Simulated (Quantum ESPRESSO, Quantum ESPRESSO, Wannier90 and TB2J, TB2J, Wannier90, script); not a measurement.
# TB2J couplings of Fe against self-consistent energies

How well do couplings taken about one state of Fe predict the energy of another order?

Method: PBE, plane waves, collinear spins, in Quantum ESPRESSO, Wannier90 and TB2J.

The database entry behind the starting cell differs from later determinations by our own check (an axis about 0.7 % long against later determinations), so it need not match the best structure at ambient conditions.

## Step 1: Starting point

The structure is cubic, space group Im-3m (No. 229). The conventional cell has a = 2.886 Å, b = 2.886 Å, c = 2.886 Å, α = 90.00°, β = 90.00°, γ = 90.00°. Nearest to Fe lie 8 Fe at 2.50 Å.

The cell is taken from the Crystallography Open Database. 

## Step 2: Self-consistent run

Isotropic couplings come from the two spin channels of a collinear state, so this run has no spin–orbit coupling. It also sets the energy scale for the windows.

Starting order: parallel moments.

The input, scf.in:

```
&control
  calculation = 'scf', prefix = 'w', outdir = './tmp', pseudo_dir = './pseudo'
/
&system
  ibrav = 0, nat = 1, ntyp = 1
  ecutwfc = 77
  occupations = 'smearing', smearing = 'fd', degauss = 0.003675
  nbnd = 16
  nspin = 2
  starting_magnetization(1) = 0.262
/
&electrons
  conv_thr = 1e-09, mixing_beta = 0.4, mixing_mode = 'plain', electron_maxstep = 100
/
CELL_PARAMETERS angstrom
 -1.44300000 1.44300000 1.44300000
 1.44300000 -1.44300000 1.44300000
 1.44300000 1.44300000 -1.44300000
ATOMIC_SPECIES
 Fe 1.0 Fe.upf
ATOMIC_POSITIONS crystal
 Fe 0.00000000 0.00000000 0.00000000
K_POINTS automatic
 10 10 10 0 0 0
```

On the command line:

```
OMP_NUM_THREADS=1 mpirun -n 4 pw.x -nk 4 -in scf.in > scf.out
```

Numbers of over 12 decimals in the logs are rounded to 6 here.

The log of the run:

```text
[excerpt: banner, timings and solver notes left out]
Program PWSCF v.7.5 starts
     bravais-lattice index     =            0
     lattice parameter (alat)  =       4.7231  a.u.
     unit-cell volume          =      81.1065 (a.u.)^3
     number of atoms/cell      =            1
     number of atomic types    =            1
     number of electrons       =        16.00
     number of Kohn-Sham states=           16
     kinetic-energy cutoff     =      77.0000  Ry
     charge density cutoff     =     308.0000  Ry
     scf convergence threshold =      1.0E-09
     mixing beta               =       0.4000
     number of iterations used =            8  plain     mixing
     Exchange-correlation= PBE
                           (   1   4   3   4   0   0   0)
     celldm(1)=   4.723086  celldm(2)=   0.000000  celldm(3)=   0.000000
     celldm(4)=   0.000000  celldm(5)=   0.000000  celldm(6)=   0.000000
     crystal axes: (cart. coord. in units of alat)
               a(1) = (  -0.577350   0.577350   0.577350 )
               a(2) = (   0.577350  -0.577350   0.577350 )
               a(3) = (   0.577350   0.577350  -0.577350 )
     reciprocal axes: (cart. coord. in units 2 pi/alat)
               b(1) = ( -0.000000  0.866025  0.866025 )
               b(2) = (  0.866025 -0.000000  0.866025 )
               b(3) = (  0.866025  0.866025  0.000000 )
     PseudoPot. # 1 for Fe read from file:
     ./pseudo/Fe.upf
     Pseudo is Norm-conserving + core correction, Zval = 16.0
     Generated using ONCVPSP code by D. R. Hamann
     atomic species   valence    mass     pseudopotential
     Fe               16.00     1.00000     Fe( 1.00)
     Starting magnetic structure
     atomic species   magnetization
     Fe              0.262
     48 Sym. Ops., with inversion, found
   Cartesian axes
     site n.     atom                  positions (alat units)
         1        Fe     tau(   1) = (   0.0000000   0.0000000   0.0000000  )
     number of k points=    47  Fermi-Dirac smearing, width (Ry)=  0.0037
                       cart. coord. in units 2pi/alat
        k(    1) = (   0.0000000   0.0000000   0.0000000), wk =   0.0010000
        k(    2) = (   0.0866025   0.0866025   0.0000000), wk =   0.0120000
        k(    3) = (   0.1732051   0.1732051   0.0000000), wk =   0.0120000
        k(    4) = (   0.2598076   0.2598076   0.0000000), wk =   0.0120000
        k(    5) = (   0.3464102   0.3464102   0.0000000), wk =   0.0120000
        k(    6) = (  -0.4330127  -0.4330127   0.0000000), wk =   0.0060000
[... cut ...]
   -67.9704 -34.0613 -34.0032 -34.0032  14.3490  16.1856  17.9724  17.9724
    18.9074  20.6407  32.1067  32.1067  34.2122  35.7870  48.2142  51.0282
          k = 0.0000-0.0866 0.6062 (   922 PWs)   bands (ev):
   -67.9564 -34.1115 -34.0376 -34.0116  14.9285  15.5891  18.1294  18.3880
    19.5460  22.1613  28.7565  30.4178  34.2978  36.4909  44.3597  50.4871
          k =-0.8660-0.1732-0.1732 (   924 PWs)   bands (ev):
   -67.9511 -34.1375 -34.0506 -34.0083  15.1702  15.2978  18.1149  18.5023
    19.9249  24.1900  25.9749  29.7540  34.2517  37.7211  42.3248  50.1800
          k =-0.7794-0.0866-0.1732 (   922 PWs)   bands (ev):
   -67.9472 -34.1169 -34.0824 -34.0209  15.0724  15.2046  18.1956  19.1388
    19.6920  24.4126  27.4388  27.8183  35.0901  36.1587  41.3171  50.8202
          k = 0.0000 0.0000 0.6928 (   916 PWs)   bands (ev):
   -67.9434 -34.0953 -34.0732 -34.0732  14.8807  15.1105  19.0798  19.0798
    19.5700  23.8419  28.5462  28.5462  33.6055  34.9174  40.7341  53.0592
          k =-0.8660-0.0866-0.0866 (   908 PWs)   bands (ev):
   -67.9384 -34.1104 -34.0865 -34.0749  14.8602  14.8838  19.2644  19.3847
    19.8542  26.0209  26.5294  27.7812  33.8284  34.7464  39.0111  53.4151
          k =-0.8660-0.8660-0.8660 (   904 PWs)   bands (ev):
   -67.9336 -34.1002 -34.1002 -34.1002  14.7156  14.7156  19.8277  19.8277
    19.8277  26.9495  26.9495  26.9495  33.4482  33.4482  37.7805  54.5236
     the Fermi energy is    17.2648 ev
!    total energy              =    -250.67405499 Ry
     estimated scf accuracy    <          4.5E-10 Ry
     smearing contrib. (-TS)   =      -0.00065840 Ry
     internal energy E=F+TS    =    -250.67339659 Ry
     The total energy is F=E-TS. E is the sum of the following terms:
     one-electron contribution =    -107.39265558 Ry
     hartree contribution      =      63.08983284 Ry
     xc contribution           =     -35.54429245 Ry
     ewald contribution        =    -170.82628139 Ry
     total magnetization       =     2.32 Bohr mag/cell
     absolute magnetization    =     2.51 Bohr mag/cell
     convergence has been achieved in  13 iterations
     XML data file, charge density, pseudopotentials, collected wavefunctions
     Called by init_run:
     Called by electrons:
     Called by c_bands:
     Called by *egterg:
     Called by h_psi:
                                        0.00s GPU  (     931 calls)
     General routines
     Parallel routines
=------------------------------------------------------------------------------=
   JOB DONE.
=------------------------------------------------------------------------------=
=------------------------------------------------------------------------------=
   JOB DONE.
=------------------------------------------------------------------------------=
```

It took 14 s on 4 MPI ranks of Arm Neoverse N1, shared host; 54 s of CPU time.

Read from the output:

```
Fermi energy           : 17.26 eV
magnetization          : 2.32 μB
absolute magnetization : 2.51 μB
```

Spin moment in the sphere by atom:

```tsv
atom	spin moment in the sphere (μB)
Fe1	2.41
```

The run ends ferromagnetic, in the typed pattern.

## Step 3: States on the Wannier mesh

This interface needs every point of a uniform mesh, without symmetry, and many empty states for the outer window.

The input, nscf.in:

```
&control
  calculation = 'nscf', prefix = 'w', outdir = './tmp', pseudo_dir = './pseudo', verbosity = 'low'
/
&system
  ibrav = 0, nat = 1, ntyp = 1
  ecutwfc = 77
  occupations = 'smearing', smearing = 'fd', degauss = 0.003675
  nbnd = 24
  nspin = 2
  starting_magnetization(1) = 0.262
  nosym = .true., noinv = .true.
/
&electrons
  conv_thr = 1e-09, mixing_beta = 0.4, mixing_mode = 'plain', electron_maxstep = 100, diago_full_acc = .true.
/
CELL_PARAMETERS angstrom
 -1.44300000 1.44300000 1.44300000
 1.44300000 -1.44300000 1.44300000
 1.44300000 1.44300000 -1.44300000
ATOMIC_SPECIES
 Fe 1.0 Fe.upf
ATOMIC_POSITIONS crystal
 Fe 0.00000000 0.00000000 0.00000000
K_POINTS crystal
343
 0.0000000000 0.0000000000 0.0000000000 0.00291545
 0.0000000000 0.0000000000 0.1428571429 0.00291545
 0.0000000000 0.0000000000 0.2857142857 0.00291545
 ... (the rest of the uniform mesh)
```

On the command line:

```
OMP_NUM_THREADS=1 mpirun -n 4 pw.x -nk 4 -in nscf.in > nscf.out
```

The log of the run:

```text
[excerpt: banner, timings and solver notes left out]
[banner, memory and clock lines left out]
     bravais-lattice index     =            0
     lattice parameter (alat)  =       4.7231  a.u.
     unit-cell volume          =      81.1065 (a.u.)^3
     number of atoms/cell      =            1
     number of atomic types    =            1
     number of electrons       =        16.00
     number of Kohn-Sham states=           24
     kinetic-energy cutoff     =      77.0000  Ry
     charge density cutoff     =     308.0000  Ry
[...]
new r_m :   0.4125 (alat units)  1.9483 (a.u.) for type    1
     The potential is recalculated from file :
     ./tmp/w.save/charge-density
     Starting wfcs are   10 randomized atomic wfcs +   14 random wfcs
     Band Structure Calculation
     End of band structure calculation
     Number of k-points >= 100: set verbosity='high' to print the bands.
     the Fermi energy is    17.2610 ev
     (compare with:    17.2648 eV, computed in scf)
     XML data file, pseudopotentials, collected wavefunctions
                                        0.00s GPU  (    4865 calls)
                                        0.00s GPU  (    4865 calls)
```

The job ended after 69 s (4 MPI ranks).

## Step 4: The interface to Wannier90, spin up

Overlaps and projections are written for Wannier90; the same call with spin_component = 'down' serves the other channel.

The input, pw2wan.in:

```
&inputpp
  outdir = './tmp', prefix = 'w', seedname = 'w_up'
  write_mmn = .true., write_amn = .true., spin_component = 'up'
/
```

On the command line:

```
OMP_NUM_THREADS=1 mpirun -n 4 pw2wannier90.x -in pw2wan.in > pw2wannier90_up.out
```

The log of the run:

```text
[excerpt: banner, timings and solver notes left out]
[banner, memory and clock lines left out]
     Reading nscf_save data
     ./tmp/w.save/
     IMPORTANT: XC functional enforced from input :
     Exchange-correlation= PBE
                           (   1   4   3   4   0   0   0)
     Any further DFT definition will be discarded
     Please, verify this is what you really want
     Reading collected, re-writing distributed wavefunctions
      Spin CASE ( up )
  Wannier mode is: standalone
  -----------------
  *** Reading nnkp
  -----------------
[...]
[... cut ...]
    0.000000    0.000000    0.000000  2  4  1    1.000000
    0.000000    0.000000    0.000000  2  5  1    1.000000
  Reading data about k-point neighbours
  All neighbours are found
  Opening pp-files
  *** Compute  A projections
  Number of local k points =      686
  AMN calculated
  ---------------
  *** Compute  M
  ---------------
  Number of local k points =      686
  MMN calculated
  *** Orbital terms are not computed
  *** SHC terms are not computed
  ----------------
  *** Write bands
  ----------------
  *** Plot info is not printed
  *** Parity info is not printed
  ------------
  *** Stop pp
  ------------
     Internal routines:
     Internal routines:
```

Elapsed: 21 s, on 4 MPI ranks; 82 s of CPU time.

## Step 5: Subspace and localisation, spin up

Wannier90 first disentangles the subspace, then fixes the gauge.

The input, w_up.win:

```
num_wann = 9
num_bands = 20
exclude_bands = 1-4
dis_win_max = 67.3
dis_froz_max = 20.26
dis_num_iter = 200
dis_conv_tol = 1e-7
dis_mix_ratio = 0.8
num_iter = 100
conv_tol = 1e-6
conv_window = 4
num_print_cycles = 50
guiding_centres = true
write_hr = true
write_xyz = true
begin projections
f=0.000000,0.000000,0.000000:s;p;d
end projections
begin unit_cell_cart
ang
 -1.44300000 1.44300000 1.44300000
 1.44300000 -1.44300000 1.44300000
 1.44300000 1.44300000 -1.44300000
end unit_cell_cart
begin atoms_frac
Fe 0.00000000 0.00000000 0.00000000
end atoms_frac
mp_grid = 7 7 7
begin kpoints
 0.0000000000 0.0000000000 0.0000000000
 0.0000000000 0.0000000000 0.1428571429
 0.0000000000 0.0000000000 0.2857142857
 ... (the rest of the uniform mesh)
end kpoints
```

On the command line:

```
OMP_NUM_THREADS=1 mpirun -n 4 wannier90.x w_up > wannier90_up.out
```

The log of the run:

```text
[excerpt: banners, tables of k-points and intermediate centres left out]
                                    SYSTEM
                                    ------
                              Lattice Vectors (Ang)
                    a_1    -1.443000   1.443000   1.443000
                    a_2     1.443000  -1.443000   1.443000
                    a_3     1.443000   1.443000  -1.443000
                   Unit Cell Volume:      12.01874  (Ang^3)
                        Reciprocal-Space Vectors (Ang^-1)
                    b_1     0.000000   2.177126   2.177126
[...]
 All done: wannier90 exiting
```

Numbers from this step:

```yaml
gauge_invariant_spread: 4.953 Å²
diagonal_spread: 0 Å²
off_diagonal_spread: 3.059 Å²
total_spread: 8.012 Å²
```

Interpolated by postw90 (geninterp) along a path through the zone, the model misses the run's bands near the Fermi energy by 7.7 meV r.m.s. (40 meV at most).

## Step 6: Subspace and localisation, spin down

w_dn.win is the same file as w_up.win; the overlaps are those of the other spin channel.

On the command line:

```
OMP_NUM_THREADS=1 mpirun -n 4 wannier90.x w_dn > wannier90_dn.out
```

The log of the run:

```text
[excerpt: banners, tables of k-points and intermediate centres left out]
                                    SYSTEM
                                    ------
                              Lattice Vectors (Ang)
                    a_1    -1.443000   1.443000   1.443000
                    a_2     1.443000  -1.443000   1.443000
                    a_3     1.443000   1.443000  -1.443000
                   Unit Cell Volume:      12.01874  (Ang^3)
                        Reciprocal-Space Vectors (Ang^-1)
                    b_1     0.000000   2.177126   2.177126
[...]
 All done: wannier90 exiting
```

Numbers from this step:

```yaml
gauge_invariant_spread: 5.140 Å²
diagonal_spread: 0 Å²
off_diagonal_spread: 3.318 Å²
total_spread: 8.457 Å²
```

Interpolated by postw90 (geninterp) along a path through the zone, the model misses the run's bands near the Fermi energy by 9.3 meV r.m.s. (34 meV at most).

## Step 7: Couplings by TB2J, mesh 11×11×11

TB2J builds Green's functions from the two spin models and rotates the on-site exchange splitting of each magnetic atom.

On the command line:

```
OMP_NUM_THREADS=1 wann2J.py --posfile POSCAR --efermi 17.2648 --kmesh 11 11 11 --elements Fe --prefix_up w_up --prefix_down w_dn --emin -9.3 --nz 60 --rcut 8 --np 1 --output_path TB2J_results > tb2j.out
```

The log of the run:

```text
TB2J version 0.9.22
Copyright (C) 2018-2026  TB2J group.
This software is distributed with the 2-Clause BSD License, without any warranty. For more details, see the LICENSE file delivered with this software.
Reading atomic structure from file ./POSCAR.
Reading Wannier90 hamiltonian: spin up.
Reading Wannier90 hamiltonian: spin down.
Starting to calculate exchange.
Using CPU for calculation.
starting to prepare eigenvalues and eigenvectors for 1331 k-points...
Finished preparing eigenvalues and eigenvectors.
starting to prepare eigenvalues and eigenvectors for 1331 k-points...
Finished preparing eigenvalues and eigenvectors.
A gap is found at -8.568921, set emin to it.
Green's function Calculation started.
All calculation finished. The results are in TB2J_results directory.
```

The first shells (meV; mean, least and largest); the sums below use all pairs:

```tsv
pair	distance (Å)	pairs	mean	least	largest
Fe-Fe	2.499	8	4.45	4.45	4.45
Fe-Fe	2.886	6	14.4	14.4	14.4
Fe-Fe	4.081	12	0.257	0.257	0.257
Fe-Fe	4.786	24	-1.50	-1.50	-1.50
Fe-Fe	4.999	8	0.568	0.568	0.568
Fe-Fe	5.772	6	-1.16	-1.16	-1.15
Fe-Fe	6.290	24	-0.267	-0.268	-0.267
Fe-Fe	6.453	24	-0.0118	-0.0122	-0.0115
```

[end of part 1 of 2]

[Logs and program files are shortened in this print: banners, set-up blocks, solver, clock and traceback lines can be left out without a mark of their own.]

[Logs are printed without paths, hosts, clocks, repeated set-up lines and the standing remarks that a program may print on its own settings, such as how far it seeks lower states.]

[Hosts, paths, dates, database ids (printed as entryN), source tags and the programs' standing remarks are cut or masked in the printed files.]

[Where a cell is said to come from a database of computed structures, the database is the Materials Project.]

[Lattice constants of own cells that a recipe calls measured were typed without a cited source.]
